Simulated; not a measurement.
In doubt: one-shot GW on d or f shells is unsure, so the values of those runs are not to be relied on.

Two G0W0 runs on Lu2CCl2 (layers cut from the bulk crystal).

The cell holds 5 atoms: 2 Cl, 2 Lu and 1 C. Its edges and angles: a = 3.531 Å, b = 3.531 Å, c = 35.200 Å, α = 90.0°, β = 90.0°, γ = 120.0°. It derives from Lu2CCl2. Vacuum lies along c.

```xyz
5
Lattice="3.5308 0.0000 0.0000 -1.7654 3.0578 0.0000 0.0000 0.0000 35.2000" Properties=species:S:1:pos:R:3
Cl   -0.3026    2.2132   14.6006
Lu    3.2283    0.1747   16.3172
C     1.4629    1.1939   17.6000
Lu   -0.3026    2.2132   18.8828
Cl    3.2283    0.1747   20.5994
```

The structure was relaxed with PBEsol-D3(BJ). The runs that relaxed it are not among those shown. Spin-orbit coupling is left out unless a run names it. PAW set soft_2, made with PBE.

The first (start PBEsol, 6×6×1 mesh, 452 empty bands, screening to 65 eV; 4 threads of Arm Neoverse V2, shared host) gave, on its mesh: starting gap 0.75 eV, G0W0 gap 1.54 eV, mean of 1 + 4πα/V (set by the cell height) 3.72, 4 min.

The second gave: starting gap 0.75 eV, G0W0 gap 1.58 eV, mean of 1 + 4πα/V (set by the cell height) 3.71, 13 min.

**Question.** What was changed in the input? Choose among start, files, mesh, bands and cutoff, frequency model or another key.

Changed: empty bands from 452 to 830 and screening cutoff (eV) from 65.0 to 97.5. The starting gap stayed, which rules out the functional and points to the GW step. Other changes could give like numbers; this is the one that was made.

Limits: not at the basis limit; coarse mesh for a sheet; no spin-orbit coupling.

[Paths, hosts, dates, memory and timing lines, banners, echoed tables and standing remarks are left out of the program output.]

[Logs are printed without paths, hosts, clocks, repeated set-up lines and the standing remarks that a program may print on its own settings, such as how far it seeks lower states.]

[Runs of the session that timed out or met a known fault of the program may be left out.]

[Cells called generated may have been cut or substituted from an entry of the Crystallography Open Database or the Materials Project.]

[Hosts, paths, dates, database ids (printed as entryN), source tags and the programs' standing remarks are cut or masked in the printed files.]
